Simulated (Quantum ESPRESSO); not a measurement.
# FeBO3: parallel and opposed starts, part 2 of 2

Wanted: the moments of FeBO3 and the energy of each order that was tried.

Quantum ESPRESSO 7.5; LDA with U = 4.5 eV on Fe d (ortho-atomic projectors); plane waves with GBRV 1.5 LDA potentials, no spin-orbit coupling.

So far, absolute magnetization (μB): step 2 (start 1: ferro ++) 10.0.

## (3) Run 2, typed as antiferro +−

Contents of pw.in:

```
&CONTROL
  calculation = 'scf'
  prefix = 'pwscf'
  outdir = './tmp'
  pseudo_dir = './pseudo'
  disk_io = 'nowf'
/
&SYSTEM
  ibrav = 0
  nat = 10
  ntyp = 4
  ecutwfc = 40
  ecutrho = 280
  nbnd = 50
  occupations = 'smearing'
  smearing = 'fd'
  degauss = 0.00367493
  nspin = 2
  starting_magnetization(1) = 0.25
  starting_magnetization(2) = -0.25
  starting_magnetization(3) = 0
  starting_magnetization(4) = 0
/
&ELECTRONS
  conv_thr = 2d-08
  electron_maxstep = 150
  mixing_beta = 0.3
/
ATOMIC_SPECIES
Fe1    55.8450 fe_lda_v1.5.uspp.F.UPF
Fe2    55.8450 fe_lda_v1.5.uspp.F.UPF
B      10.8100 b_lda_v1.4.uspp.F.UPF
O      15.9990 o_lda_v1.2.uspp.F.UPF
CELL_PARAMETERS angstrom
   2.3130000000    1.3354111726    4.8310000000
  -2.3130000000    1.3354111726    4.8310000000
   0.0000000000   -2.6708223453    4.8310000000
ATOMIC_POSITIONS crystal
Fe1     0.0000000000    0.0000000000    0.0000000000
Fe2     0.5000000000    0.5000000000    0.5000000000
B       0.2500000000    0.2500000000    0.2500000000
B       0.7500000000    0.7500000000    0.7500000000
O       0.5481000000    0.9519000000    0.2500000000
O       0.2500000000    0.5481000000    0.9519000000
O       0.9519000000    0.2500000000    0.5481000000
O       0.4519000000    0.0481000000    0.7500000000
O       0.7500000000    0.4519000000    0.0481000000
O       0.0481000000    0.7500000000    0.4519000000
K_POINTS automatic
6 6 6 0 0 0
HUBBARD {ortho-atomic}
U Fe1-3d 4.5000
U Fe2-3d 4.5000
```

Launch:

```console
> OMP_NUM_THREADS=1 mpirun -n 4 pw.x -nk 4 -in pw.in > pw.out
```

The program printed:

```text
[banner, memory and clock lines left out]
Program PWSCF v.7.5 starts

     Message from routine setup:
     using ibrav=0 with symmetry is DISCOURAGED, use correct ibrav instead

     bravais-lattice index     =            0
     lattice parameter (alat)  =      10.4315  a.u.
     unit-cell volume          =     604.1928 (a.u.)^3
     number of atoms/cell      =           10
     number of atomic types    =            4
     number of electrons       =        74.00
     number of Kohn-Sham states=           50
     kinetic-energy cutoff     =      40.0000  Ry
     charge density cutoff     =     280.0000  Ry
     scf convergence threshold =      2.0E-08
     mixing beta               =       0.3000
     number of iterations used =            8  plain     mixing
     Exchange-correlation= SLA  PZ   NOGX NOGC
                           (   1   1   0   0   0   0   0)
     Hubbard projectors: ortho-atomic
     Hubbard parameters of DFT+U (Dudarev formulation) in eV:
     U(Fe1-3d) =  4.5000
     U(Fe2-3d) =  4.5000

     Internal variables: lda_plus_u =T, lda_plus_u_kind = 0

     Internal variables: orbital_resolved =F, hub_pot_fix =F, apply_U = F

     celldm(1)=  10.431537  celldm(2)=   0.000000  celldm(3)=   0.000000
     celldm(4)=   0.000000  celldm(5)=   0.000000  celldm(6)=   0.000000

     crystal axes: (cart. coord. in units of alat)
               a(1) = (   0.419012   0.241917   0.875160 )
               a(2) = (  -0.419012   0.241917   0.875160 )
               a(3) = (   0.000000  -0.483833   0.875160 )

     reciprocal axes: (cart. coord. in units 2 pi/alat)
               b(1) = (  1.193284  0.688943  0.380883 )
               b(2) = ( -1.193284  0.688943  0.380883 )
               b(3) = (  0.000000 -1.377886  0.380883 )

     PseudoPot. # 1 for Fe read from file:
     fe_lda_v1.5.uspp.F.UPF
     Pseudo is Ultrasoft + core correction, Zval = 16.0

     PseudoPot. # 2 for Fe read from file:
     fe_lda_v1.5.uspp.F.UPF
     Pseudo is Ultrasoft + core correction, Zval = 16.0

     PseudoPot. # 3 for B  read from file:
     b_lda_v1.4.uspp.F.UPF
     Pseudo is Ultrasoft + core correction, Zval =  3.0

     PseudoPot. # 4 for O  read from file:
     o_lda_v1.2.uspp.F.UPF
     Pseudo is Ultrasoft + core correction, Zval =  6.0

     atomic species   valence    mass     pseudopotential
     Fe1              16.00    55.84500     Fe( 1.00)
     Fe2              16.00    55.84500     Fe( 1.00)
     B                 3.00    10.81000     B ( 1.00)
     O                 6.00    15.99900     O ( 1.00)

     Starting magnetic structure
     atomic species   magnetization
     Fe1             0.250
     Fe2            -0.250
     B               0.000
     O               0.000

      6 Sym. Ops., with inversion, found

   Cartesian axes

     site n.     atom                  positions (alat units)
         1        Fe1    tau(   1) = (   0.0000000   0.0000000   0.0000000  )
         2        Fe2    tau(   2) = (   0.0000000  -0.0000000   1.3127404  )
         3        B      tau(   3) = (   0.0000000  -0.0000000   0.6563702  )
         4        B      tau(   4) = (  -0.0000000  -0.0000000   1.9691107  )
         5        O      tau(   5) = (  -0.1691969   0.2419165   1.5315305  )
         6        O      tau(   6) = (  -0.1249074  -0.2674871   1.5315305  )
         7        O      tau(   7) = (   0.2941043   0.0255706   1.5315305  )
         8        O      tau(   8) = (   0.1691969  -0.2419165   1.0939504  )
         9        O      tau(   9) = (   0.1249074   0.2674871   1.0939504  )
        10        O      tau(  10) = (  -0.2941043  -0.0255706   1.0939504  )

     number of k points=    40  Fermi-Dirac smearing, width (Ry)=  0.0037
                       cart. coord. in units 2pi/alat
        k(    1) = (   0.0000000   0.0000000   0.0000000), wk =   0.0046296
        k(    2) = (   0.0000000  -0.2296476   0.0634804), wk =   0.0277778
        k(    3) = (   0.0000000  -0.4592952   0.1269609), wk =   0.0277778
        k(    4) = (   0.0000000   0.6889428  -0.1904413), wk =   0.0138889
        k(    5) = (  -0.1988807  -0.1148238   0.1269609), wk =   0.0277778
        [... 35 further k-points ...]

     Dense  grid:    47815 G-vectors     FFT dimensions: (  60,  60,  60)

     Smooth grid:    20671 G-vectors     FFT dimensions: (  45,  45,  45)

     Check: negative core charge=   -0.000027
     Generating pointlists ...
     new r_m :   0.1516 (alat units)  1.5811 (a.u.) for type    1
     new r_m :   0.1516 (alat units)  1.5811 (a.u.) for type    2
     new r_m :   0.1030 (alat units)  1.0750 (a.u.) for type    3
     new r_m :   0.1030 (alat units)  1.0750 (a.u.) for type    4

     Initial potential from superposition of free atoms

     starting charge      71.9995, renormalised to      74.0000

     STARTING HUBBARD OCCUPATIONS:

     =================== HUBBARD OCCUPATIONS ===================
     ------------------------ ATOM    1 ------------------------
     Tr[ns(  1)] (up, down, total) =   5.00000  0.00000  5.00000
     Atomic magnetic moment for atom   1 =   5.00000
     [... lines left out ...]
     ------------------------ ATOM    2 ------------------------
     Tr[ns(  2)] (up, down, total) =   0.00000  5.00000  5.00000
     Atomic magnetic moment for atom   2 =  -5.00000
     [... lines left out ...]
     Number of occupied Hubbard levels =   10.0000

     Atomic wfc used for Hubbard projectors are orthogonalized

     Starting wfcs are   58 randomized atomic wfcs

     Self-consistent Calculation

     iteration #  1     ecut=    40.00 Ry     beta= 0.30
     Davidson diagonalization with overlap
     ethr =  1.00E-02,  avg # of iterations =  3.3

     =================== HUBBARD OCCUPATIONS ===================
     ------------------------ ATOM    1 ------------------------
     Tr[ns(  1)] (up, down, total) =   4.95743  0.28149  5.23892
     Atomic magnetic moment for atom   1 =   4.67594
     [... lines left out ...]
     ------------------------ ATOM    2 ------------------------
     Tr[ns(  2)] (up, down, total) =   0.28149  4.95743  5.23892
     Atomic magnetic moment for atom   2 =  -4.67594
     [... lines left out ...]
     Number of occupied Hubbard levels =   10.4778

     total energy              =    -707.01337487 Ry
     estimated scf accuracy    <       1.60653786 Ry

     total magnetization       =     0.00 Bohr mag/cell
     absolute magnetization    =     9.46 Bohr mag/cell

     iteration #  2     ecut=    40.00 Ry     beta= 0.30
     Davidson diagonalization with overlap
     ethr =  2.17E-03,  avg # of iterations =  2.0

     total energy              =    -707.30140228 Ry
     estimated scf accuracy    <       0.14116978 Ry

     total magnetization       =     0.00 Bohr mag/cell
     absolute magnetization    =     8.66 Bohr mag/cell

     [... further iterations left out ...]

     iteration # 10     ecut=    40.00 Ry     beta= 0.30
     Davidson diagonalization with overlap
     ethr =  2.29E-09,  avg # of iterations =  2.0

     total energy              =    -707.31951010 Ry
     estimated scf accuracy    <       0.00000017 Ry

     total magnetization       =     0.00 Bohr mag/cell
     absolute magnetization    =     8.87 Bohr mag/cell

     iteration # 11     ecut=    40.00 Ry     beta= 0.30
     Davidson diagonalization with overlap
     ethr =  2.27E-10,  avg # of iterations =  1.1

     Magnetic moment per site  (integrated on atomic sphere of radius R)
     atom   1 (R=0.152)  charge= 13.0277  magn=  3.9815
     atom   2 (R=0.152)  charge= 13.0277  magn= -3.9815
     atom   3 (R=0.103)  charge=  0.7646  magn=  0.0000
     atom   4 (R=0.103)  charge=  0.7646  magn=  0.0000
     atom   5 (R=0.103)  charge=  3.6584  magn=  0.0000
     atom   6 (R=0.103)  charge=  3.6584  magn=  0.0000
     atom   7 (R=0.103)  charge=  3.6584  magn=  0.0000
     atom   8 (R=0.103)  charge=  3.6584  magn=  0.0000
     atom   9 (R=0.103)  charge=  3.6584  magn=  0.0000
     atom  10 (R=0.103)  charge=  3.6584  magn=  0.0000

     End of self-consistent calculation

     =================== HUBBARD OCCUPATIONS ===================
     ------------------------ ATOM    1 ------------------------
     Tr[ns(  1)] (up, down, total) =   4.97490  0.70031  5.67521
     Atomic magnetic moment for atom   1 =   4.27459
     [... lines left out ...]
     ------------------------ ATOM    2 ------------------------
     Tr[ns(  2)] (up, down, total) =   0.70030  4.97490  5.67520
     Atomic magnetic moment for atom   2 =  -4.27459
     [... lines left out ...]
     Number of occupied Hubbard levels =   11.3504

     [... lines left out ...]
     the Fermi energy is     9.0346 ev

!    total energy              =    -707.31951013 Ry
     estimated scf accuracy    <       0.00000001 Ry
     smearing contrib. (-TS)   =      -0.00000000 Ry
     internal energy E=F+TS    =    -707.31951013 Ry

     The total energy is F=E-TS. E is the sum of the following terms:
     one-electron contribution =    -374.59546040 Ry
     hartree contribution      =     223.50535175 Ry
     xc contribution           =    -106.94903815 Ry
     ewald contribution        =    -449.47652747 Ry
     Hubbard energy            =       0.19616413 Ry

     total magnetization       =    -0.00 Bohr mag/cell
     absolute magnetization    =     8.87 Bohr mag/cell

     convergence has been achieved in  11 iterations
```

Run time: 67 s. Hardware: 4 MPI ranks of Arm Neoverse V2, shared host; peak memory 0.7 GiB.

Spin moment in the atom's sphere by atom:

```tsv
atom	spin moment in the atom's sphere (μB)
Fe1	3.98
Fe2	-3.98
B3	0.00
B4	0.00
O5	0.00
O6	0.00
O7	0.00
O8	0.00
O9	0.00
O10	0.00
```

This step gave:

```yaml
smearing_term_ts: 8.44e-11 eV
magnetization: 0 μB
absolute_magnetization: 8.872 μB
final_state: antiferromagnetic
```

Spin density in the ac plane of the conventional cell at fractional y = 0.333, with atoms of Fe and B and O within 0.2 Å of it.

Ten even steps from '_' (-6.88 × 1e0 e/Å³) to '@' (6.88 × 1e0 e/Å³), each cell a mean:
```
====++++==++++++========++==
++++++====++++==++++++++====
++++====++++++++++++++++++++
++========++++++##@@##++++++
++======++++++++**%%**++++++
++====++++++++++++++++++++++
====++++++======++++++==++++
++++========++++++++++++++++
============++++++++++++++++
============++++++++++++++++
++++++++++++================
++++++++====================
++====++++++==++++++++++====
++++======++++========++====
==++++======================
++++++++++======::__::======
==++++++========--..--======
====++++++==================
++====++++++==++======++++++
++++++++====================
++++++++++++================
++++++++++================++
==========++++++++++++++++==
++========++++++++++++++++++
```
Columns run along a (4.6 Å), rows up along c (14.5 Å), edges of the conventional cell, whose origin can differ from the input's. Atoms in or near the plane, at fractional coordinates: Fe at (0.67, 0.83), Fe at (0.67, 0.33), B at (0.67, 0.08), B at (0.67, 0.58), O at (0.96, 0.08), O at (0.00, 0.75), O at (0.04, 0.42), O at (0.37, 0.58), O at (0.33, 0.92), O at (0.30, 0.25).

Valence density in the ac plane of the conventional cell at fractional y = 0.333, with atoms of Fe and B and O within 0.2 Å of it. It is the smooth field of the valence electrons, not physical close to the nuclei.

Ten steps, logarithmic in the rise over the least value, from '_' (0 e/Å³) to '@' (20 e/Å³), each cell a mean:
```
____..::----..______________
__..--**##**==::____________
__..--++****==::--==--..____
______..::::::==%%@@@@++..__
--::..______..==##@@%%==::--
##**--..______....::::::==**
**++--..______________..--++
::....__________________....
______::------::........____
____..==**##**==--::::::..__
____..--****++==--::::::..__
______..::::....____________
----..__________________..::
##**==..______________..==**
**++--..______..--==--::--++
::....______..==%%@@@@++::::
____..::----::==%%@@%%==..__
__..--**##**==::::::::..____
__..--++****--..____________
____....::....______________
--::..________........::::--
##==::______..::::::--==**##
**==..______..::::::::==++**
::..__________________....::
```
Columns run along a (4.6 Å), rows up along c (14.5 Å), edges of the conventional cell, whose origin can differ from the input's. Atoms in or near the plane, at fractional coordinates: Fe at (0.67, 0.83), Fe at (0.67, 0.33), B at (0.67, 0.08), B at (0.67, 0.58), O at (0.96, 0.08), O at (0.00, 0.75), O at (0.04, 0.42), O at (0.37, 0.58), O at (0.33, 0.92), O at (0.30, 0.25).

## (4) Ranking

An order is kept where moments of 0.15 μB or more survive with the typed signs; meshes match where a doubled cell samples the same k points as the first cell.

Orders:

```tsv
start	final state	typed order kept	energy over the lowest (meV a seeded atom)	largest site moment (μB)	net moment (μB a cell of the first run)	mesh matched	CPU time (s)
ferro ++	ferromagnetic	yes	133.9	4.037	10	yes	270.2
antiferro +-	antiferromagnetic	yes	0	3.982	0	yes	268.9
```

## (5) Occupations of the corrected shells in the lowest state

Occupations of the Hubbard shells:

```tsv
block	type	shell	spin	electrons	occupation numbers
1	Fe1	3d	up	4.975	0.992 0.992 0.996 0.996 0.997
1	Fe1	3d	down	0.7003	0.065 0.065 0.090 0.241 0.241
2	Fe2	3d	up	0.7003	0.065 0.065 0.090 0.241 0.241
2	Fe2	3d	down	4.975	0.992 0.992 0.996 0.996 0.997
```

## (6) Results

```yaml
lowest_state_found: antiferromagnetic (from antiferro +-)
largest_site_moment: 3.98 μB
next_state_with_moments: ferromagnetic, 134 meV a seeded atom higher
```

What this shows: Only these 2 starts were compared; other wavevectors, canted and longer-period orders were not.

[Logs and program files are shortened in this print: banners, set-up blocks, solver, clock and traceback lines can be left out without a mark of their own.]

[Logs are printed without paths, hosts, clocks, repeated set-up lines and the standing remarks that a program may print on its own settings, such as how far it seeks lower states.]

[Hosts, paths, dates, database ids (printed as entryN), source tags and the programs' standing remarks are cut or masked in the printed files.]

[Where a cell is said to come from a database of computed structures, the database is the Materials Project.]
